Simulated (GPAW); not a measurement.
# RbCl (Fm-3m): changed settings of a GW run in GPAW

A base run on RbCl (Fm-3m), then changed inputs.

Main program and level: GPAW 26.7.0; PBE and many-body steps on it, plane waves.

## Step 1: Set-up

The structure is cubic, space group Fm-3m (No. 225). Conventional cell: a = 6.579 Å, b = 6.579 Å, c = 6.579 Å, α = 90.00°, β = 90.00°, γ = 90.00°. Rb has 6 Cl at 3.29 Å nearest. Cl has 6 Rb at 3.29 Å nearest. Farther neighbours and most contacts between anions are not listed.

As a file:

```xyz
2
Lattice="0.0000 3.2895 3.2895 3.2895 0.0000 3.2895 3.2895 3.2895 0.0000" Properties=species:S:1:pos:R:3 pbc="T T T"
Rb    0.0000    0.0000    0.0000
Cl    3.2895    3.2895    3.2895
```

The cell and positions come from the Crystallography Open Database and are kept as given unless a step says otherwise.

## Step 2: Base

This step: GPAW 26.7.0; G0W0 on PBE, plane waves, PAW.

Now the one-shot GW correction: screening in the RPA, then the self-energy of the levels asked for.

Contents of run.py:

```python
import json
import numpy as np
from gpaw.mpi import world
from gpaw.response.g0w0 import G0W0

gw = G0W0('full.gpw',
    filename='gw',
    kpts=[0],
    bands=(6, 10),
    ecut=175,
    nbands=374,
    integrate_gamma='WS',
    ppa=True)
gw.calculate()
res = {mode: {k: v for k, v in r.items() if k != 'sigma_eskwn'}
       for mode, r in gw.all_results.items()}

if world.rank == 0:
    with open('result.json', 'w') as f:
        json.dump(res, f, default=lambda x: x.tolist())
```

On the command line:

```bash
> mpirun -n 4 gpaw python run.py
```

Numbers of over 12 decimals in the logs are rounded to 6 here.

The log of the run:

```text
Using integrator: PointIntegrator
FrequencyGridDescriptor(from 0.000+0.000j to 0.000+27.211j eV, 2 points)
Nonperiodic BCs:  [False False False]
Using integrator: PointIntegrator
FrequencyGridDescriptor(from 0.000+0.000j to 0.000+27.211j eV, 2 points)
Nonperiodic BCs:  [False False False]
  ___  _ _ _
 |   || | | |
 | | || | | |
 |__ ||_____|
 |___|

BZ k-points: Symmetries present (total): 48

  [... matrices ...]
64 k-points: 4 x 4 x 4 Monkhorst-Pack grid + [1/8,1/8,1/8]
8 k-points in the irreducible part of the Brillouin zone
       k-points in crystal coordinates                weights
   0:     0.00000000    0.00000000    0.00000000          1/64
   1:     0.25000000    0.25000000    0.00000000          6/64
   2:     0.25000000    0.25000000    0.25000000          8/64
   3:     0.50000000    0.25000000   -0.25000000          6/64
   4:     0.50000000    0.25000000    0.25000000         12/64
   5:     0.50000000    0.50000000    0.00000000          3/64
   6:     0.50000000    0.50000000    0.25000000         24/64
   7:     0.50000000    0.50000000    0.50000000          4/64

Distributing spins, k-points and bands (1 x 1 x 4) over 4 processes
Number of blocks: 1

Quasi particle states:
k-points (IBZ indices): [0]
Band range: (6, 10)
  [... matrices ...]
Computational parameters:
Plane wave cut-off: 175 eV
Number of bands: 374
Coulomb cutoff: None
Broadening: 0.1 eV

fxc modes: GW
Kernel: RPA
Using Godby-Needs plasmon-pole approximation:
  Fitting energy: i*E0, E0 = 1.000 Hartree
Summing all q:

Calculating screened Coulomb potential
No Coulomb truncation
FrequencyGridDescriptor(from 0.000+0.000j to 0.000+27.211j eV, 2 points)
Removing empty qpoint cache files...

Calculating chi0 body with:
    Ground state adapter containing:
    Number of spins: 1
    Number of kpoints: 64
    Number of irreducible kpoints: 8
    Number of completely occupied states: 8
    Number of partially occupied states: 8
    Occupied states memory: 1.6875 M / cpu

    Linear response parametrization:
    q_c: [0.0, 0.0, 0.0]
    Number of frequency points: 2
    Planewave cutoff: 175.0
    Number of bands: 374
    Number of planewaves: 339
    Broadening (eta): 1e-06
    comm.size: 4
    kncomm.size: 4
    blockcomm.size: 1

    Memory estimate of potentially large arrays:
        chi0_wGG: 3.507111 M / cpu
Integrating chi0 body.

Symmetries of q_c:
    Direct symmetries (Uq -> q): 48
    Indirect symmetries (TUq -> q): 0
In total 48 allowed symmetries.

  [... matrices ...]
8 groups of equivalent kpoints. 87.5% reduction.

Integral kind: response function
Integrating chi0 head and wings.

Symmetries of q_c:
    Direct symmetries (Uq -> q): 48
    Indirect symmetries (TUq -> q): 0
In total 48 allowed symmetries.

  [... matrices ...]
8 groups of equivalent kpoints. 87.5% reduction.

Integral kind: response function wings

Calculating chi0 body with:
    Ground state adapter containing:
    Number of spins: 1
    Number of kpoints: 64
    Number of irreducible kpoints: 8
    Number of completely occupied states: 8
    Number of partially occupied states: 8
    Occupied states memory: 1.6875 M / cpu

    Linear response parametrization:
[... the further q-points ...]

Results:
f:      Occupation numbers
eps:     KS-eigenvalues [eV]
vxc:     KS vxc [eV]
exx:     Exact exchange [eV]
sigma:   Self-energies [eV]
dsigma:  Self-energy derivatives
Z:       Renormalization factors
qp:      QP-energies [eV]

k-point 0 (0): (0.000, 0.000, 0.000)                GW
band       f     eps     vxc     exx   sigma  dsigma       Z      qp
                                                                   GW
   6   1.000  -0.219 -16.227 -20.648   1.760  -0.268   0.788  -2.318
   7   1.000  -0.219 -16.227 -20.648   1.760  -0.268   0.788  -2.318
   8   0.000   4.786  -7.697  -4.119  -2.896  -0.135   0.881   5.387
   9   0.000   7.767  -8.240  -3.917  -2.974  -0.137   0.879   8.953
```

It took 2.2 min on 4 MPI ranks of Arm Neoverse V2, shared host; peak memory 1.6 GiB; 8.7 min of CPU time.

This step gave:

- G0W0 gap on the points computed: 7.705 eV
- least direct G0W0 gap on the computed points: 7.705 eV
- Z at the valence top: 0.7884
- Z at the conduction bottom: 0.8810
- starting gap on the mesh: 5.005 eV
- k of the valence top: 0, 0, 0
- k of the conduction bottom: 0, 0, 0

The gap on the mesh goes from 5.01 eV to 7.70 eV, a correction of +2.70 eV.

## Step 3: Fewer bands

Edit run.py of step 2 so:

```diff
@@ -10,3 +10,3 @@
     ecut=175,
-    nbands=374,
+    nbands=18,
     integrate_gamma='WS',
```

On the command line:

```bash
> mpirun -n 4 gpaw python run.py
```

The log of the run:

```text
Using integrator: PointIntegrator
FrequencyGridDescriptor(from 0.000+0.000j to 0.000+27.211j eV, 2 points)
Nonperiodic BCs:  [False False False]
Using integrator: PointIntegrator
FrequencyGridDescriptor(from 0.000+0.000j to 0.000+27.211j eV, 2 points)
Nonperiodic BCs:  [False False False]
  ___  _ _ _
 |   || | | |
 | | || | | |
 |__ ||_____|
 |___|

BZ k-points: Symmetries present (total): 48

  [... matrices ...]
64 k-points: 4 x 4 x 4 Monkhorst-Pack grid + [1/8,1/8,1/8]
8 k-points in the irreducible part of the Brillouin zone
       k-points in crystal coordinates                weights
   0:     0.00000000    0.00000000    0.00000000          1/64
   1:     0.25000000    0.25000000    0.00000000          6/64
   2:     0.25000000    0.25000000    0.25000000          8/64
[...]
6:     0.50000000    0.50000000    0.25000000         24/64
   7:     0.50000000    0.50000000    0.50000000          4/64

Distributing spins, k-points and bands (1 x 1 x 4) over 4 processes
Number of blocks: 1

Quasi particle states:
k-points (IBZ indices): [0]
Band range: (6, 10)
  [... matrices ...]
Computational parameters:
Plane wave cut-off: 175 eV
Number of bands: 18
Coulomb cutoff: None
Broadening: 0.1 eV

fxc modes: GW
Kernel: RPA
Using Godby-Needs plasmon-pole approximation:
  Fitting energy: i*E0, E0 = 1.000 Hartree
Summing all q:

Calculating screened Coulomb potential
No Coulomb truncation
FrequencyGridDescriptor(from 0.000+0.000j to 0.000+27.211j eV, 2 points)
Removing empty qpoint cache files...

Calculating chi0 body with:
    Ground state adapter containing:
    Number of spins: 1
    Number of kpoints: 64
    Number of irreducible kpoints: 8
    Number of completely occupied states: 8
    Number of partially occupied states: 8
    Occupied states memory: 1.6875 M / cpu

    Linear response parametrization:
    q_c: [0.0, 0.0, 0.0]
    Number of frequency points: 2
    Planewave cutoff: 175.0
    Number of bands: 18
    Number of planewaves: 339
    Broadening (eta): 1e-06
    comm.size: 4
    kncomm.size: 4
    blockcomm.size: 1

    Memory estimate of potentially large arrays:
        chi0_wGG: 3.507111 M / cpu
Integrating chi0 body.

Symmetries of q_c:
    Direct symmetries (Uq -> q): 48
    Indirect symmetries (TUq -> q): 0
In total 48 allowed symmetries.

  [... matrices ...]
8 groups of equivalent kpoints. 87.5% reduction.

Integral kind: response function
Integrating chi0 head and wings.

Symmetries of q_c:
    Direct symmetries (Uq -> q): 48
    Indirect symmetries (TUq -> q): 0
In total 48 allowed symmetries.

  [... matrices ...]
8 groups of equivalent kpoints. 87.5% reduction.

Integral kind: response function wings

Calculating chi0 body with:
    Ground state adapter containing:
    Number of spins: 1
    Number of kpoints: 64
    Number of irreducible kpoints: 8
    Number of completely occupied states: 8
    Number of partially occupied states: 8
    Occupied states memory: 1.6875 M / cpu

    Linear response parametrization:
[... the further q-points ...]

Results:
f:      Occupation numbers
eps:     KS-eigenvalues [eV]
vxc:     KS vxc [eV]
exx:     Exact exchange [eV]
sigma:   Self-energies [eV]
dsigma:  Self-energy derivatives
Z:       Renormalization factors
qp:      QP-energies [eV]

k-point 0 (0): (0.000, 0.000, 0.000)                GW
band       f     eps     vxc     exx   sigma  dsigma       Z      qp
                                                                   GW
   6   1.000  -0.219 -16.227 -20.648   3.044  -0.208   0.828  -1.360
   7   1.000  -0.219 -16.227 -20.648   3.042  -0.208   0.828  -1.362
   8   0.000   4.786  -7.697  -4.119  -2.000  -0.121   0.892   6.193
   9   0.000   7.767  -8.240  -3.917  -1.734  -0.116   0.896  10.086
```

Elapsed: 13 s, on 4 MPI ranks; peak memory 1 GiB; 52 s of CPU time.

This step gave:

* G0W0 gap on the points computed: 7.553 eV
* least direct G0W0 gap on the computed points: 7.553 eV
* Z at the valence top: 0.8280
* Z at the conduction bottom: 0.8917
* starting gap on the mesh: 5.005 eV
* k of the valence top: 0, 0, 0
* k of the conduction bottom: 0, 0, 0

## Step 4: Treatment of q = 0

Edit run.py of step 3 so:

```diff
@@ -10,4 +10,4 @@
     ecut=175,
-    nbands=18,
-    integrate_gamma='WS',
+    nbands=374,
+    integrate_gamma='reciprocal',
     ppa=True)
```

On the command line:

```bash
> mpirun -n 4 gpaw python run.py
```

The log of the run:

```text
Using integrator: PointIntegrator
FrequencyGridDescriptor(from 0.000+0.000j to 0.000+27.211j eV, 2 points)
Nonperiodic BCs:  [False False False]
Using integrator: PointIntegrator
FrequencyGridDescriptor(from 0.000+0.000j to 0.000+27.211j eV, 2 points)
Nonperiodic BCs:  [False False False]
  ___  _ _ _
 |   || | | |
 | | || | | |
 |__ ||_____|
 |___|

BZ k-points: Symmetries present (total): 48

  [... matrices ...]
64 k-points: 4 x 4 x 4 Monkhorst-Pack grid + [1/8,1/8,1/8]
8 k-points in the irreducible part of the Brillouin zone
[...]
Results:
f:      Occupation numbers
eps:     KS-eigenvalues [eV]
vxc:     KS vxc [eV]
exx:     Exact exchange [eV]
sigma:   Self-energies [eV]
dsigma:  Self-energy derivatives
Z:       Renormalization factors
qp:      QP-energies [eV]

k-point 0 (0): (0.000, 0.000, 0.000)                GW
band       f     eps     vxc     exx   sigma  dsigma       Z      qp
                                                                   GW
   6   1.000  -0.219 -16.227 -20.648   1.622  -0.261   0.793  -2.440
   7   1.000  -0.219 -16.227 -20.648   1.622  -0.261   0.793  -2.440
   8   0.000   4.786  -7.697  -4.119  -2.761  -0.128   0.887   5.509
   9   0.000   7.767  -8.240  -3.917  -2.827  -0.130   0.885   9.091
```

It took 2.2 min on 4 MPI ranks; peak memory 1.5 GiB.

This step gave:

```yaml
g0w0_gap_on_the_points_computed: 7.949 eV
least_direct_g0w0_gap_on_the_computed_points: 7.949 eV
starting_gap_on_the_mesh: 5.005 eV
k_of_the_valence_top: 0, 0, 0
k_of_the_conduction_bottom: 0, 0, 0
```

Against G0W0 in GPAW (4×4×4 mesh, 374 bands, screening to 175 eV, Godby-Needs plasmon pole), the gap moves by +0.244 eV.

## Step 5: Wider window of levels

Edit run.py of step 4 so:

```diff
@@ -8,6 +8,6 @@
     kpts=[0],
-    bands=(6, 10),
+    bands=(2, 12),
     ecut=175,
     nbands=374,
-    integrate_gamma='reciprocal',
+    integrate_gamma='WS',
     ppa=True)
```

On the command line:

```bash
> mpirun -n 4 gpaw python run.py
```

The log of the run:

```text
Using integrator: PointIntegrator
FrequencyGridDescriptor(from 0.000+0.000j to 0.000+27.211j eV, 2 points)
Nonperiodic BCs:  [False False False]
Using integrator: PointIntegrator
FrequencyGridDescriptor(from 0.000+0.000j to 0.000+27.211j eV, 2 points)
Nonperiodic BCs:  [False False False]
  ___  _ _ _
 |   || | | |
 | | || | | |
 |__ ||_____|
 |___|

BZ k-points: Symmetries present (total): 48

  [... matrices ...]
64 k-points: 4 x 4 x 4 Monkhorst-Pack grid + [1/8,1/8,1/8]
8 k-points in the irreducible part of the Brillouin zone
[...]
sigma:   Self-energies [eV]
dsigma:  Self-energy derivatives
Z:       Renormalization factors
qp:      QP-energies [eV]

k-point 0 (0): (0.000, 0.000, 0.000)                GW
band       f     eps     vxc     exx   sigma  dsigma       Z      qp
                                                                   GW
   2   1.000  -8.193 -19.092 -24.816   2.242  -0.094   0.914 -11.375
   3   1.000  -8.193 -19.092 -24.816   2.242  -0.094   0.914 -11.375
   4   1.000  -8.193 -19.092 -24.816   2.242  -0.094   0.914 -11.375
[...]
10   0.000   7.767  -8.240  -3.917  -2.974  -0.137   0.879   8.953
  11   0.000   7.767  -8.240  -3.917  -2.974  -0.137   0.879   8.953
```

Wall time 4.8 min (4 MPI ranks); peak memory 1.5 GiB; 19 min of CPU time.

This step gave:

| Quantity | Value |
| --- | --- |
| G0W0 gap on the points computed | 7.705 eV |
| least direct G0W0 gap on the computed points | 7.705 eV |
| starting gap on the mesh | 5.005 eV |
| k of the valence top | 0, 0, 0 |
| k of the conduction bottom | 0, 0, 0 |

Against G0W0 in GPAW (4×4×4 mesh, 374 bands, screening to 175 eV, Godby-Needs plasmon pole), the gap moves by +0.000 eV.

## Step 6: Fit frequency of the plasmon pole

Edit run.py of step 5 so:

```diff
@@ -8,3 +8,3 @@
     kpts=[0],
-    bands=(2, 12),
+    bands=(6, 10),
     ecut=175,
@@ -12,3 +12,4 @@
     integrate_gamma='WS',
-    ppa=True)
+    ppa=True,
+    E0=5.0)
 gw.calculate()
```

On the command line:

```bash
> mpirun -n 4 gpaw python run.py
```

The log of the run:

```text
Using integrator: PointIntegrator
FrequencyGridDescriptor(from 0.000+0.000j to 0.000+5.000j eV, 2 points)
Nonperiodic BCs:  [False False False]
Using integrator: PointIntegrator
FrequencyGridDescriptor(from 0.000+0.000j to 0.000+5.000j eV, 2 points)
Nonperiodic BCs:  [False False False]
  ___  _ _ _
 |   || | | |
 | | || | | |
 |__ ||_____|
 |___|

BZ k-points: Symmetries present (total): 48

  [... matrices ...]
64 k-points: 4 x 4 x 4 Monkhorst-Pack grid + [1/8,1/8,1/8]
8 k-points in the irreducible part of the Brillouin zone
[...]
Results:
f:      Occupation numbers
eps:     KS-eigenvalues [eV]
vxc:     KS vxc [eV]
exx:     Exact exchange [eV]
sigma:   Self-energies [eV]
dsigma:  Self-energy derivatives
Z:       Renormalization factors
qp:      QP-energies [eV]

k-point 0 (0): (0.000, 0.000, 0.000)                GW
band       f     eps     vxc     exx   sigma  dsigma       Z      qp
                                                                   GW
   6   1.000  -0.219 -16.227 -20.648   1.942  -0.267   0.789  -2.176
   7   1.000  -0.219 -16.227 -20.648   1.942  -0.267   0.789  -2.176
   8   0.000   4.786  -7.697  -4.119  -2.751  -0.163   0.860   5.497
   9   0.000   7.767  -8.240  -3.917  -2.827  -0.169   0.856   9.047
```

The job ended after 2.2 min (4 MPI ranks; peak memory 1.6 GiB; 8.7 min of CPU time).

Numbers from this step:

| Quantity | Value |
| --- | --- |
| G0W0 gap on the points computed | 7.673 eV |
| least direct G0W0 gap on the computed points | 7.673 eV |
| starting gap on the mesh | 5.005 eV |
| k of the valence top | 0, 0, 0 |
| k of the conduction bottom | 0, 0, 0 |

Against G0W0 in GPAW (4×4×4 mesh, 374 bands, screening to 175 eV, Godby-Needs plasmon pole), the gap moves by −0.032 eV.

(Part 1 of 2 ends here.)

[Paths, hosts, dates, memory and timing lines, banners, echoed tables and standing remarks are left out of the program output.]

[Logs are printed without paths, hosts, clocks, repeated set-up lines and the standing remarks that a program may print on its own settings, such as how far it seeks lower states.]

[Runs of the session that timed out or met a known fault of the program may be left out.]

[Hosts, paths, dates, database ids (printed as entryN), source tags and the programs' standing remarks are cut or masked in the printed files.]
